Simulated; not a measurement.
# The self-interstitial N_i (6-fold void) in Al3GaN4 (Pm) at charge +1, part 2 of 2

How does the lattice of Al3GaN4 (Pm) respond to N_i (6-fold void) at charge +1, and which states lie at the filling edge? The model is a cell of 96 host atoms with 1 N put in.

Plane-wave PAW DFT, PBEsol and r2SCAN; relaxation and single points of a defect supercell at fixed charge in a uniform background.

So far. Step 2 (Relaxing the atoms, PBEsol): Among the atoms that came to bonding distance: N24–N97 1.28 Å (from 1.86).

## 3. Single point

Level of this step: plane-wave PAW DFT, PBEsol; single point of a charged defect supercell on the structure relaxed with PBEsol.

The relaxed structure is kept and the sampling changed to a 2×2×2 shifted mesh. This run also reports how far each state near the gap is spread.

The sampling is now a 2×2×2 shifted mesh.

qp1.point/input.yaml reads:

```yaml
crystal:
  checkpoint: "../qp1.relax.run"
  host: checkpoint
total_charge: 1
basis:
  ecutwfc: 420
  xc_grid: 2
hamiltonian:
  xc: pbesol
kpoints:
  mp_grid: { grid: [2, 2, 2], shift: [0.5, 0.5, 0.5] }
scf:
  occupations: { method: fermi_dirac, width: 0.01 }
  max_iter: 100
output:
  forces: true
  eigenvalues: true
  charged_corrections:
    epsilon: [4.99, 4.79, 4.8]
    static_epsilon: [9.98, 8.63, 8.67]
    defect_position: [0.408744, 0.288057, 0.022429]
  eigenstates: { localisation: true }
  populations: true
checkpoint:
  read: "../qp1.relax.run"
  write: "../qp1.point.run"
  compress: false
  write_wavefunctions: false
  write_every: 100000
```

Launch:

```bash
> dft run input.yaml --threads 4 --pin off --max-ram 14131MiB --backend cpu --events-out ev --progress --plain --runs-dir out
```

Numbers of over 12 decimals in the logs are rounded to 6 here.

The log of the run:

```text
[...]
crystal.checkpoint: the structure is that of <dir>, a `relax` run, at its step 19: its result, under pbesol at a charge of 1 e; 97 atoms read, 0 with a starting moment; crystal.structure_sha256 for this input is
[...]
Crystal: 97 atoms, lattice volume = 1026.364 Å³
Basis set: ecut = 420 eV, 20007 PW (Γ), exchange–correlation on 144×128×150 points (8 copies of the dense FFT grid, shifted against one another)
Bands: 351, of which v1, the nominal top of the filled ones, is band 254 counted from 1 (253 counted from 0)
Symmetry: 1 space group operations
[...]
k-points: 4 of 8 (time reversal used)
[...]
SCF iter  10: F=-82471.006107 eV  HF=-82471.006107 eV  |F-HF|=5.77e-8  |Δ(HF+E_count)|=   4.69e-8  Δρ=3.92e-6  dr2=8.65e-8  ethr=1.97e-11  ⟨swp⟩=5.2  Hψ=5018  notcnv=0
SCF 1 converged in 10 iterations: F = -82471.006107 eV  dr2 = 8.65e-8
[...]
SCF converged after 10 iterations
Free energy (F): -82471.006107 eV
[...]
Internal energy: -82471.000174 eV  (E = F + TS)
E sigma→0 (E₀):  -82471.003140 eV
Entropy (-TS):   -0.005933 eV (-0.061 meV/atom)
Fermi energy:    8.867610 eV
[...]
--- Forces (eV/Å), atoms counted from 1 ---
  atom   1  Al    -0.00935630     0.01110261    -0.03435135
  atom   2  Al    -0.00656737    -0.00767479     0.00350453
  [... 12 atoms left out ...]
  atom  15  N     -0.00473947    -0.01870651    -0.02298679
  [... 8 atoms left out ...]
  atom  24  N     -0.00976113    -0.01722123     0.00648898
  [... 6 atoms left out ...]
  atom  31  N      0.00538724    -0.01168227    -0.00309126
  [... 22 atoms left out ...]
  atom  54  N     -0.00331713     0.00310089    -0.00062496
  [... 3 atoms left out ...]
  atom  58  Al    -0.00858286    -0.00546918    -0.00063318
  [... 8 atoms left out ...]
  atom  67  Al     0.00176928    -0.02027028     0.02303204
  [... 6 atoms left out ...]
  atom  74  Al    -0.00057249     0.00062094    -0.00427036
  [... 2 atoms left out ...]
  atom  77  N      0.00456988     0.00225461     0.00315957
  [... 19 atoms left out ...]
  atom  97  N      0.00776598     0.01694033     0.03900985
  max |Σ_I F_I| component: 1.51e-4 eV/Å
[...]
F Makov-Payne    = n/a  (the rows are of the electrons' constant alone; dft place-levels tells what screens the charge)
[...]
--- Band table (eV) ---
[...]
[... further k-points left out ...]
--- Löwdin populations: 97 sites ---
  site symbol       q [e]
     0     Al      1.8955
     1     Al      1.9006
  [... 12 atoms left out ...]
    14      N      5.8413
  [... 8 atoms left out ...]
    23      N      5.2883
  [... 6 atoms left out ...]
    30      N      5.8619
  [... 22 atoms left out ...]
    53      N      6.0058
  [... 3 atoms left out ...]
    57     Al      1.8980
  [... 8 atoms left out ...]
    66     Al      1.9120
  [... 6 atoms left out ...]
    73     Al      1.8993
  [... 2 atoms left out ...]
    76      N      5.9282
  [... 19 atoms left out ...]
    96      N      5.3573
  spilling = 0.005516 (of n_electrons = 508.000000)
```

It took 73 s on 4 threads of Intel Xeon Platinum 8488C (Sapphire Rapids), shared host; peak memory 6.2 GiB.

Under PBEsol at a 2×2×2 shifted mesh the largest force component on this structure is 0.04 eV/Å.

From eigenstates.tsv, first k-point; energies on the run's zero. The participation number counts the atoms that a state is spread over, of 97; bands count from 0.

| spin | band | energy (eV) | occupation | participation | largest share on | share |
| --- | --- | --- | --- | --- | --- | --- |
| both | 248 | 7.337 | 2.00 | 45.0 | N47 | 0.06 |
| both | 249 | 7.369 | 2.00 | 47.3 | N79 | 0.05 |
| both | 250 | 7.407 | 2.00 | 53.7 | N39 | 0.03 |
| both | 251 | 7.582 | 2.00 | 53.6 | N95 | 0.04 |
| both | 252 | 7.591 | 2.00 | 44.0 | N95 | 0.05 |
| both | 253 | 8.835 | 1.92 | 4.4 | N97 | 0.36 |
| both | 254 | 8.898 | 0.09 | 4.4 | N24 | 0.35 |
| both | 255 | 11.989 | 0.00 | 82.2 | N7 | 0.02 |
| both | 256 | 12.482 | 0.00 | 87.9 | Ga20 | 0.02 |
| both | 257 | 12.725 | 0.00 | 76.9 | Ga20 | 0.04 |
| both | 258 | 12.842 | 0.00 | 71.5 | Al1 | 0.05 |

Under PBEsol at the first k-point of a 2×2×2 shifted mesh, the highest filled state is spread over 4 of 97 atoms, and the lowest empty one, 0.06 eV above it, is spread over 4 of 97 atoms.

Löwdin populations of the atoms near the centre, and their excess over far atoms of the same element, which can also hold differences between inequivalent host sites (the log counts sites from 0):

| atom | distance from the centre (Å) | electrons | excess |
| --- | --- | --- | --- |
| N97 | 1.33 | 5.357 | -0.580 |
| N15 | 1.90 | 5.841 | -0.096 |
| Al58 | 1.91 | 1.898 | -0.010 |
| Al67 | 1.96 | 1.912 | 0.004 |
| N54 | 2.15 | 6.006 | 0.069 |
| Al1 | 2.21 | 1.895 | -0.013 |
| N24 | 2.41 | 5.288 | -0.649 |
| Al74 | 2.48 | 1.899 | -0.009 |

## 4. Levels and charges at this geometry, r2SCAN

r2SCAN on the same structure is run to see how far the result rests on the functional, though not on the errors that semilocal functionals share; the sampling changes too, to one point at (¼, ¼, ¼), so differences hold both changes. This run also reports how far each state near the gap is spread.

The sampling is now one point at (¼, ¼, ¼).

qp1.r2scan/input.yaml reads:

```yaml
crystal:
  checkpoint: "../qp1.relax.run"
  host: checkpoint
total_charge: 1
basis:
  ecutwfc: 500
  xc_grid: 2
hamiltonian:
  xc: r2scan
kpoints:
  mp_grid: { grid: [1, 1, 1], shift: [0.25, 0.25, 0.25] }
scf:
  occupations: { method: fermi_dirac, width: 0.01 }
  max_iter: 100
output:
  forces: true
  eigenvalues: true
  charged_corrections:
    epsilon: [4.99, 4.79, 4.8]
    static_epsilon: [9.98, 8.63, 8.67]
    defect_position: [0.408744, 0.288057, 0.022429]
  eigenstates: { localisation: true }
  populations: true
  band_densities: [{ bands: [v1, v1] }, { bands: [c1, c1] }]
  write_density: true
  write_potential: true
  volumetric_format: npy
checkpoint:
  write: "../qp1.r2scan.run"
  compress: false
  write_wavefunctions: false
  write_every: 100000
```

The log of the run:

```text
[...]
Crystal: 97 atoms, lattice volume = 1026.364 Å³
Basis set: ecut = 500 eV, 25977 PW (Γ), exchange–correlation on 150×144×160 points (8 copies of the dense FFT grid, shifted against one another)
Bands: 351, of which v1, the nominal top of the filled ones, is band 254 counted from 1 (253 counted from 0)
Symmetry: 1 space group operations
[...]
k-points: 1
[...]
SCF iter   1: F=—  HF=-83928.092626 eV  |F-HF|=—  |Δ(HF+E_count)|=         —  Δρ=1.66e-2  dr2=2.42e0  dr2_τ=7.01e0  ethr=1.77e-3  ⟨swp⟩=6.0  Hψ=1432  notcnv=0  defer=84
[...]
SCF iter  11: F=-83930.407453 eV  HF=-83930.407453 eV  |F-HF|=2.87e-8  |Δ(HF+E_count)|=   1.84e-8  Δρ=2.98e-6  dr2=5.53e-8  dr2_τ=4.37e-9  ethr=1.97e-11  ⟨swp⟩=20.0  Hψ=2848  notcnv=0
SCF 1 converged in 11 iterations: F = -83930.407453 eV  dr2 = 5.53e-8
[...]
SCF converged after 11 iterations
Free energy (F): -83930.407453 eV
[...]
atom  97  N     -0.16327193     0.11695406     0.14258568
  max |Σ_I F_I| component: 1.54e-2 eV/Å
[...]
--- Band table (eV) ---
[...]
--- Löwdin populations: 97 sites ---
  site symbol       q [e]
     0     Al      1.8236
     1     Al      1.8284
[...]
14      N      5.9113
[...]
23      N      5.3200
[...]
30      N      5.9331
[...]
53      N      6.0741
[...]
57     Al      1.8240
  [... 8 atoms left out ...]
    66     Al      1.8366
  [... 6 atoms left out ...]
    73     Al      1.8256
  [... 2 atoms left out ...]
    76      N      5.9986
  [... 19 atoms left out ...]
    96      N      5.3887
  spilling = 0.005977 (of n_electrons = 508.000000)
--- Band densities, each state counted as filled ---
  window                                       electrons  max residual (eV)  cut levels
  bands: [v1, v1]                               2.000000             3.0e-9           0
  bands: [c1, c1]                               2.000000             3.5e-5           0
[key lines of the parts left out:]
Fermi energy:    8.841841 eV
```

Run time: 32 s. Hardware: 4 threads; peak memory 2.8 GiB; 2 min of CPU time.

Under r2SCAN at one point at (¼, ¼, ¼) the largest force component on this structure is 0.19 eV/Å, so it isn't at rest in these settings.

Under r2SCAN at one point at (¼, ¼, ¼), the highest filled state is spread over 4 of 97 atoms, and the lowest empty one, 0.22 eV above it, is spread over 4 of 97 atoms.

Smooth density of the highest filled band in the ac plane at fractional y = 0.288, through the centre, with atoms of Al and Ga and N within 0.45 Å of it.

Ten steps, logarithmic in the rise over the least value, from '_' (0.00 Å⁻³) to '@' (0.45 Å⁻³), each cell a mean:
```
____________________......______________________________
________________________________________________________
________________________________________________________
________________________________________________________
________________________________________________________
________________________________________________________
________________________________________________________
________________________________________________________
________________________________________________________
________________________________________________________
________________________________________________________
________________________________________________________
______________________________________________________..
::..______....______________________________________..::
==::......__..______________________________________::--
--::==--__..::::..__________________________________::--
..--==::__::----::____________________________________..
__::..__::==++++--__..__________________________________
______..--++****--====::________________________________
______..--==++++++%%##--....____________________________
______..::----::##@@@@##++--..__________________________
________________--**@@%%**==::__________________________
________________..==****++--..__________________________
________________..::------::____________________________
```
Columns run along a (10.1 Å), rows up along c (10.8 Å). Atoms in or near the plane, at fractional coordinates: Al at (0.00, 0.17), Ga at (0.23, 0.36), N at (0.04, 0.34), Al at (0.00, 0.67), Ga at (0.25, 0.83), N at (0.06, 0.83), N at (0.31, 0.66), Al at (0.53, 0.16), Ga at (0.75, 0.33), N at (0.56, 0.33), N at (0.81, 0.16), Al at (0.50, 0.66), Ga at (0.75, 0.83), N at (0.56, 0.83) and more.

## 5. What came out

| Quantity | Value |
| --- | --- |
| charge | +1 |
| total moment | none, the run has no spin polarisation |
| energy over the lowest state of this charge, uncorrected | 0.56 eV |
| energy gained in the first finished relaxation of this state as set up | 6.76 eV, from the start as set up |
| largest displacement from the places given at the start (PBEsol) | 1.32 Å |
| neighbours of N97 (PBEsol) | N 1.28, Al 1.88, Al 1.90, Al 2.54, N 2.65, N 2.66 Å |
| correction by place-levels, image charge and alignment (PBEsol) | 0.31 eV |
| highest filled state at the first k-point (PBEsol, 2×2×2 shifted mesh) | spread over 4 of 97 atoms |
| lowest empty state at the first k-point (PBEsol, 2×2×2 shifted mesh) | 0.06 eV above it, spread over 4 of 97 atoms |
| highest filled state at the first k-point (r2SCAN, one point at (¼, ¼, ¼)) | spread over 4 of 97 atoms |
| lowest empty state at the first k-point (r2SCAN, one point at (¼, ¼, ¼)) | 0.22 eV above it, spread over 4 of 97 atoms |

What this shows: At charge +1 the cell relaxes by 6.76 eV from its start (a figure that depends in part on that start) in its first finished relaxation; after the last one (PBEsol) atoms stand up to 1.32 Å from the places given at the start; at the first k-point (PBEsol, 2×2×2 shifted mesh) the highest filled state is spread over 4 of 97 atoms and the lowest empty one lies 0.06 eV above it. place-levels (PBEsol) holds charge +1 at 2 μB (lowest) and 0 μB (0.55 eV over the lowest), and puts (+1/0) at 1.30 eV above the valence top, with a gap of 3.48 eV. Another run of this charge, with another spin or start, lies 0.56 eV lower under PBEsol at a 2×2×2 shifted mesh, so this is not the ground state. The energy fell by 6.763 eV from the randomly displaced start; against the sites as typed, N97 ends farthest off, by 1.32 Å, once the mean shift is taken out. N97 ends 1.33 Å from where it was put, so the defect's name tells the start alone. Limits (PBEsol results): PBEsol makes the gap too small and tends to spread out bound carriers.

[Logs are printed without paths, hosts, clocks, repeated set-up lines and the standing remarks that a program may print on its own settings, such as how far it seeks lower states.]

[Hosts, paths, dates, database ids (printed as entryN), source tags and the programs' standing remarks are cut or masked in the printed files.]

[A defect's name tells the site on which it was built; relaxed atoms can leave that site.]

[For some hosts the program warned that the k-mesh of the response run may be too coarse for force constants and the static dielectric constant; such warnings are not shown here.]
